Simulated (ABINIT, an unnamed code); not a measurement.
# Hf (Hafnium): phonons and their coupling to the electrons, part 2 of 2

Wanted: the coupling constant λ of Hf (Hafnium) at ambient pressure.

ABINIT 10.8.3; DFT PBE, scalar-relativistic, plane waves, PseudoDojo norm-conserving pseudopotentials.

So far, electron-phonon coupling constant: step 10 (coupling on the Fermi surface) 0.49. Also logarithmic mean frequency weighted by the coupling (K): step 10 135. The relaxed cell has a = 3.205, c = 5.074 Å (conventional setting).

## Step 11: Coupling on the Fermi surface

The same sum with Gaussians of 0.14 eV shows how far λ hangs on the way of summing.

Contents of eph.abi:

```
# electron-phonon driver
optdriver 7
eph_task 1
getwfk_filepath "nscfo_WFK"
getddb_filepath "all_DDB"
getdvdb_filepath "all_DVDB"
ddb_ngqpt 4 4 2
eph_intmeth 1
eph_fsmear 0.005
eph_fsewin 0.15
symdynmat 0
dipdip 0
dipquad 0
quadquad 0
ph_ngqpt 12 12 12
ph_nqshift 1
ph_qshift 0.0 0.0 0.0
ph_intmeth 1
ph_smear 3.0 meV
ph_ndivsm 8
ph_nqpath 8
ph_qpath 
    0.0 0.0 0.0
    0.5 0.0 0.0
    0.33333333 0.33333333 0.0
    0.0 0.0 0.0
    0.0 0.0 0.5
    0.5 0.0 0.5
    0.33333333 0.33333333 0.5
    0.0 0.0 0.5
prtphdos 0

# basis, mesh and filling
ecut 25.0
ngkpt 24 24 12
nshiftk 1
shiftk 0.0 0.0 0.0
istwfk *1
occopt 7
tsmear 0.01
nband 19
nstep 100
diemac 1000000.0
prtebands 0
prtgsr 0

# cell and atoms
acell 6.055819607 6.055819607 9.587652379
rprim 
    1.0 0.0 0.0
    -0.5 0.8660254038 0.0
    0.0 0.0 1.0
ntypat 1
znucl 72
natom 2
typat 1 1
xred 
    1/3 2/3 0.25
    2/3 1/3 0.75
pp_dirpath "./pseudo"
pseudos "Hf.upf"
```

The run is started by

```bash
OMP_NUM_THREADS=1 mpirun -n 16 abinit eph.abi > eph.log
```

Read from the output:

- electron-phonon coupling constant: 0.478
- logarithmic mean frequency weighted by the coupling: 126.9 K

Couplings of single modes at the solved wavevectors; frequencies and widths converted from Hartree. Mode couplings, the first 40 of 45 rows:

| q (fractions) | mode | frequency (cm⁻¹) | lambda | linewidth (GHz) |
| --- | --- | --- | --- | --- |
| 0 0 0 | 4 | 77.9 | 0.3465 | 33.72 |
| 0 0 0 | 5 | 77.9 | 0.3465 | 33.72 |
| 0 0 0 | 6 | 102.5 | 0.3928 | 66.19 |
| 0.25 0 0 | 1 | 47.8 | 0.0566 | 2.08 |
| 0.25 0 0 | 2 | 52.7 | 0.0891 | 3.97 |
| 0.25 0 0 | 3 | 94.6 | 0.0892 | 12.81 |
| 0.25 0 0 | 4 | 105.6 | 0.0163 | 2.91 |
| 0.25 0 0 | 5 | 107.4 | 0.091 | 16.86 |
| 0.25 0 0 | 6 | 118.8 | 0.0464 | 10.52 |
| 0.5 0 0 | 1 | 63.8 | 0.1674 | 10.93 |
| 0.5 0 0 | 2 | 71.2 | 0.1419 | 11.55 |
| 0.5 0 0 | 3 | 117.7 | 0.0277 | 6.16 |
| 0.5 0 0 | 4 | 118.8 | 0.0646 | 14.64 |
| 0.5 0 0 | 5 | 122.6 | 0.0601 | 14.48 |
| 0.5 0 0 | 6 | 131.8 | 0.0556 | 15.5 |
| 0.25 0.25 0 | 1 | 77.3 | 0.1729 | 16.59 |
| 0.25 0.25 0 | 2 | 94.9 | 0.0753 | 10.89 |
| 0.25 0.25 0 | 3 | 102.2 | 0.2015 | 33.76 |
| 0.25 0.25 0 | 4 | 110.7 | 0.2016 | 39.67 |
| 0.25 0.25 0 | 5 | 120.1 | 0.1501 | 34.74 |
| 0.25 0.25 0 | 6 | 140.9 | 0.0406 | 12.93 |
| 0 0 0.5 | 1 | 55.2 | 0.0783 | 3.83 |
| 0 0 0.5 | 2 | 55.2 | 0.0783 | 3.83 |
| 0 0 0.5 | 3 | 55.2 | 0.0783 | 3.83 |
| 0 0 0.5 | 4 | 55.2 | 0.0783 | 3.83 |
| 0 0 0.5 | 5 | 105.9 | 0.1273 | 22.9 |
| 0 0 0.5 | 6 | 105.9 | 0.1273 | 22.9 |
| 0.25 0 0.5 | 1 | 79.5 | 0.0107 | 1.09 |
| 0.25 0 0.5 | 2 | 79.5 | 0.0107 | 1.09 |
| 0.25 0 0.5 | 3 | 83.7 | 0.0488 | 5.49 |
| 0.25 0 0.5 | 4 | 83.7 | 0.0488 | 5.49 |
| 0.25 0 0.5 | 5 | 127.6 | 0.0332 | 8.68 |
| 0.25 0 0.5 | 6 | 127.6 | 0.0332 | 8.68 |
| 0.5 0 0.5 | 1 | 96.4 | 0.0216 | 3.22 |
| 0.5 0 0.5 | 2 | 96.4 | 0.0216 | 3.22 |
| 0.5 0 0.5 | 3 | 98.1 | 0.0222 | 3.43 |
| 0.5 0 0.5 | 4 | 98.1 | 0.0222 | 3.43 |
| 0.5 0 0.5 | 5 | 144.8 | 0.0215 | 7.24 |
| 0.5 0 0.5 | 6 | 144.8 | 0.0215 | 7.24 |
| 0.25 0.25 0.5 | 1 | 65 | 0.2152 | 14.58 |

The run also writes an interpolated α²F; it is smeared by 3 meV, which distorts soft spectra, and is not used here.

λ sums to 0.48 on the q mesh, where the acoustic modes at Γ count as zero, against 0.49 by tetrahedra; the strongest single coupling, 0.39, is that of mode 6 at q = (0 0 0).

## Step 12: Coupling on the Fermi surface

The same sum with Gaussians of 0.27 eV shows how far λ hangs on the way of summing.

Edit eph.abi of step 11 so:

```diff
@@ -8,3 +8,3 @@
 eph_intmeth 1
-eph_fsmear 0.005
+eph_fsmear 0.01
 eph_fsewin 0.15
```

Read from the output:

| Property | Result |
| --- | --- |
| electron-phonon coupling constant | 0.7863 |
| logarithmic mean frequency weighted by the coupling | 125.2 K |

Couplings of single modes at the solved wavevectors; frequencies and widths converted from Hartree. Mode couplings, the first 40 of 45 rows:

| q (fractions) | mode | frequency (cm⁻¹) | lambda | linewidth (GHz) |
| --- | --- | --- | --- | --- |
| 0 0 0 | 4 | 77.9 | 0.2721 | 26.48 |
| 0 0 0 | 5 | 77.9 | 0.2721 | 26.48 |
| 0 0 0 | 6 | 102.5 | 0.3382 | 56.99 |
| 0.25 0 0 | 1 | 47.8 | 0.1873 | 6.86 |
| 0.25 0 0 | 2 | 52.7 | 0.1389 | 6.19 |
| 0.25 0 0 | 3 | 94.6 | 0.11 | 15.79 |
| 0.25 0 0 | 4 | 105.6 | 0.0392 | 7.01 |
| 0.25 0 0 | 5 | 107.4 | 0.211 | 39.08 |
| 0.25 0 0 | 6 | 118.8 | 0.0881 | 19.96 |
| 0.5 0 0 | 1 | 63.8 | 0.2873 | 18.77 |
| 0.5 0 0 | 2 | 71.2 | 0.2906 | 23.66 |
| 0.5 0 0 | 3 | 117.7 | 0.0801 | 17.8 |
| 0.5 0 0 | 4 | 118.8 | 0.073 | 16.53 |
| 0.5 0 0 | 5 | 122.6 | 0.1347 | 32.48 |
| 0.5 0 0 | 6 | 131.8 | 0.1009 | 28.14 |
| 0.25 0.25 0 | 1 | 77.3 | 0.2486 | 23.86 |
| 0.25 0.25 0 | 2 | 94.9 | 0.0986 | 14.26 |
| 0.25 0.25 0 | 3 | 102.2 | 0.2365 | 39.63 |
| 0.25 0.25 0 | 4 | 110.7 | 0.1838 | 36.17 |
| 0.25 0.25 0 | 5 | 120.1 | 0.149 | 34.48 |
| 0.25 0.25 0 | 6 | 140.9 | 0.0503 | 16.03 |
| 0 0 0.5 | 1 | 55.2 | 0.1353 | 6.61 |
| 0 0 0.5 | 2 | 55.2 | 0.1353 | 6.61 |
| 0 0 0.5 | 3 | 55.2 | 0.1353 | 6.61 |
| 0 0 0.5 | 4 | 55.2 | 0.1353 | 6.61 |
| 0 0 0.5 | 5 | 105.9 | 0.126 | 22.65 |
| 0 0 0.5 | 6 | 105.9 | 0.126 | 22.65 |
| 0.25 0 0.5 | 1 | 79.5 | 0.0509 | 5.17 |
| 0.25 0 0.5 | 2 | 79.5 | 0.0509 | 5.17 |
| 0.25 0 0.5 | 3 | 83.7 | 0.094 | 10.57 |
| 0.25 0 0.5 | 4 | 83.7 | 0.094 | 10.57 |
| 0.25 0 0.5 | 5 | 127.6 | 0.0779 | 20.34 |
| 0.25 0 0.5 | 6 | 127.6 | 0.0779 | 20.34 |
| 0.5 0 0.5 | 1 | 96.4 | 0.0857 | 12.78 |
| 0.5 0 0.5 | 2 | 96.4 | 0.0857 | 12.78 |
| 0.5 0 0.5 | 3 | 98.1 | 0.099 | 15.28 |
| 0.5 0 0.5 | 4 | 98.1 | 0.099 | 15.28 |
| 0.5 0 0.5 | 5 | 144.8 | 0.0852 | 28.67 |
| 0.5 0 0.5 | 6 | 144.8 | 0.0852 | 28.67 |
| 0.25 0.25 0.5 | 1 | 65 | 0.3671 | 24.87 |

The run also writes an interpolated α²F; it is smeared by 3 meV, which distorts soft spectra, and is not used here.

λ sums to 0.79 on the q mesh, where the acoustic modes at Γ count as zero, against 0.49 by tetrahedra; the strongest single coupling, 0.37, is that of mode 1 at q = (0.25 0.25 0.5).

## Step 13: The ways of summing compared

On a dense enough mesh, tetrahedra and narrow Gaussians give the same coupling.

λ by way of summing:

| Fermi-surface sums | lambda (q mesh) | ω_log (K) |
| --- | --- | --- |
| tetrahedra | 0.49 | 135.4 |
| Gaussian 0.005 Ha | 0.478 | 126.9 |
| Gaussian 0.01 Ha | 0.7863 | 125.2 |

An estimate of Tc was made after this but is left out: it hangs exponentially on λ, which these sums or this cell don't settle.

On the q mesh λ spans 0.48 to 0.79, so the value hangs on the way of summing and is not settled.

## Step 14: A second program

A second program on the same cell, potentials, cutoff and meshes tests the implementation of the phonon response, not its convergence. Its couplings are summed in its own way.

This step: DFT PBE, scalar-relativistic, plane waves, PseudoDojo norm-conserving pseudopotentials (unnamed code).

Contents of input.yaml:

```yaml
crystal:
  lattice:
    - [3.2046017294, 0.0, 0.0]
    - [-1.6023008647, 2.7752665067, 0.0]
    - [0.0, 0.0, 5.0735671452]
  atoms:
    - { symbol: Hf, position: [0.3333333333, 0.6666666667, 0.25] }
    - { symbol: Hf, position: [0.6666666667, 0.3333333333, 0.75] }
kpoints:
  mp_grid: { grid: [12, 12, 6] }
hamiltonian:
  xc: pbe
  pseudopotentials: { kind: nc, accuracy: standard }
scf:
  occupations: { method: gaussian, width: 0.27211 }
output:
  eigenvalues: true
basis:
  ecutwfc: 680.285
phonons:
  method: dfpt
  qmesh: [4, 4, 2]
  temperatures: { t_max: 1000, t_step: 50 }
  qpath:
    path:
      - [[0.0, 0.0, 0.0], [0.5, 0.0, 0.0], [0.33333333, 0.33333333, 0.0], [0.0, 0.0, 0.0], [0.0, 0.0, 0.5], [0.5, 0.0, 0.5], [0.33333333, 0.33333333, 0.5], [0.0, 0.0, 0.5]]
      - [[0.5, 0.0, 0.5], [0.5, 0.0, 0.0]]
      - [[0.33333333, 0.33333333, 0.5], [0.33333333, 0.33333333, 0.0]]
    npoints: 10
  electrical_resistivity: { temperatures: [77, 300], mesh: [24, 24, 12] }
```

The run is started by

```bash
dft run input.yaml --threads 16 --pin off --max-ram 32768MiB --backend cpu --events-out ev --progress --plain --runs-dir out
```

Wall time 3 min (16 threads); peak memory 3.6 GiB.

Numbers from this step:

```
sum-rule residual before enforcement                               : 5.54e-5 eV/Å²
mean frequency                                                     : 100 cm⁻¹
Debye temperature (second moment)                                  : 193 K
logarithmic mean frequency                                         : 95.6 cm⁻¹
electron-phonon coupling constant                                  : 0.3941
logarithmic mean frequency weighted by the coupling                : 124.6 K
highest optical zone-centre mode (no LO-TO term)                   : 102.5 cm⁻¹
lowest optical zone-centre mode                                    : 77.87 cm⁻¹
lowest mode on the q mesh (acoustic ones at the zone centre apart) : 47.75 cm⁻¹
heat capacity at 300 K                                             : 24.43 J/(mol atoms K)
vibrational entropy at 300 K                                       : 44.66 J/(mol atoms K)
```

The alpha^2 F has structure finer than the step of the table below, so its rows give means over 0.5 meV, whole bins alone (the curve runs from 0.037 to 18.7 meV). Peaks (meV: height): 8.45: 0.369, 12.76: 0.303, 13.86: 0.333, 15.18: 0.450, 17.44: 0.204.

Table of alpha^2 F by phonon energy; means over each step:

| phonon energy (meV) | alpha^2 F |
| --- | --- |
| 0.5 | 5.5e-6 |
| 1.0 | 1.8e-4 |
| 1.5 | 9.3e-4 |
| 2.0 | 0.00193 |
| 2.5 | 0.00314 |
| 3.0 | 0.00450 |
| 3.5 | 0.00602 |
| 4.0 | 0.00780 |
| 4.5 | 0.0102 |
| 5.0 | 0.0134 |
| 5.5 | 0.0176 |
| 6.0 | 0.0227 |
| 6.5 | 0.0291 |
| 7.0 | 0.0460 |
| 7.5 | 0.113 |
| 8.0 | 0.191 |
| 8.5 | 0.337 |
| 9.0 | 0.251 |
| 9.5 | 0.191 |
| 10.0 | 0.165 |
| 10.5 | 0.142 |
| 11.0 | 0.129 |
| 11.5 | 0.122 |
| 12.0 | 0.115 |
| 12.5 | 0.182 |
| 13.0 | 0.267 |
| 13.5 | 0.238 |
| 14.0 | 0.286 |
| 14.5 | 0.294 |
| 15.0 | 0.348 |
| 15.5 | 0.268 |
| 16.0 | 0.176 |
| 16.5 | 0.169 |
| 17.0 | 0.150 |
| 17.5 | 0.141 |
| 18.0 | 0.0382 |

## Step 15: The two compared: ABINIT PseudoDojo and the unnamed code, PseudoDojo

Worked out from the results:

| Quantity | Value |
| --- | --- |
| root-mean-square difference | 0.05 cm⁻¹ |
| largest difference | 0.12 cm⁻¹ |
| root-mean-square difference on the path | 0 cm⁻¹ |
| largest difference on the path | 0.1 cm⁻¹ |

The 12 of 45 modes that differ most. Frequencies side by side:

| q (reciprocal lattice) | mode | ABINIT PseudoDojo (cm⁻¹) | unnamed code, PseudoDojo (cm⁻¹) |
| --- | --- | --- | --- |
| 0.25 0 0 | 1 | 47.84 | 47.75 |
| 0.25 0 0 | 3 | 94.63 | 94.57 |
| 0.5 0 0 | 1 | 63.85 | 63.77 |
| 0 0 0.5 | 1 | 55.21 | 55.09 |
| 0 0 0.5 | 2 | 55.21 | 55.09 |
| 0 0 0.5 | 3 | 55.21 | 55.09 |
| 0 0 0.5 | 4 | 55.21 | 55.09 |
| 0.25 0 0.5 | 4 | 83.75 | 83.69 |
| 0.25 0.25 0.5 | 1 | 65 | 64.93 |
| 0.25 0.25 0.5 | 2 | 65 | 64.93 |
| 0.25 0.25 0.5 | 3 | 125 | 125 |
| 0.25 0.25 0.5 | 4 | 125 | 125 |

The two runs side by side. Further quantities:

| quantity | ABINIT PseudoDojo | unnamed code, PseudoDojo |
| --- | --- | --- |
| λ | 0.49 | 0.394 |
| ω_log (K) | 135.4 | 124.6 |

The interpolated bands of the two lie on top of each other.

At the solved wavevectors the largest difference (acoustic modes at Γ apart) is 0.08 % of the highest mode; λ differs by 24 %.

## Step 16: What came out

- space group after relaxation: P6_3/mmc
- volume per atom: 22.6 Å³
- highest optical zone-centre mode (no LO-TO term): 102.4 cm⁻¹
- lowest optical zone-centre mode: 77.9 cm⁻¹
- q mesh: 4×4×2
- lowest mode on the q mesh (acoustic ones at the zone centre apart): 47.8 cm⁻¹
- zero-point energy per atom: 18.6 meV
- heat capacity at 300 K: 24.4 J/(mol atoms K)
- vibrational entropy at 300 K: 44.6 J/(mol atoms K)
- electron-phonon coupling constant: 0.49
- logarithmic mean frequency weighted by the coupling: 135.4 K
- density of states at the Fermi level: 1.37 states/eV/cell
- imaginary modes on the q mesh: none
- largest difference from the unnamed code, PseudoDojo: 0.12 cm⁻¹

In words: These meshes don't fix the electron-phonon coupling of Hf (Hafnium): λ on the q mesh runs from 0.48 to 0.79 with the way of summing. Hf (Hafnium) is dynamically stable on the 4×4×2 mesh; its spectrum reaches 148 cm⁻¹. At the PBE level the optical modes of Hf (Hafnium) at the zone centre run from 78 to 102 cm⁻¹. The base run prints -0.57 GPa, mostly the error of a finite basis; the relaxation, with a smoothed and higher cutoff, had brought the cell to rest. λ is 0.49 by tetrahedra on the dense mesh and 0.39 by the unnamed code's sums without a broadening; neither is converged in the meshes. ABINIT PseudoDojo and the unnamed code, PseudoDojo agree to 0.12 cm⁻¹ (0.08 % of the highest mode compared) on all solved modes but the acoustic ones at Γ. These are harmonic frequencies at zero temperature: anharmonic shifts and linewidths and thermal expansion are left out. Spin-orbit coupling is left out, which can matter for the heavy elements here. In a metal the frequencies hang on the k mesh and the smearing, most of all near Kohn anomalies. The unnamed code warns that the cutoff lies 14 % under the one recommended for these files; agreement at one cutoff is not convergence.

[Host names and launcher messages were left out of these logs when they were recorded.]

[Logs are printed without paths, hosts, clocks, repeated set-up lines and the standing remarks that a program may print on its own settings, such as how far it seeks lower states.]

[Hosts, paths, dates, database ids (printed as entryN), source tags and the programs' standing remarks are cut or masked in the printed files.]
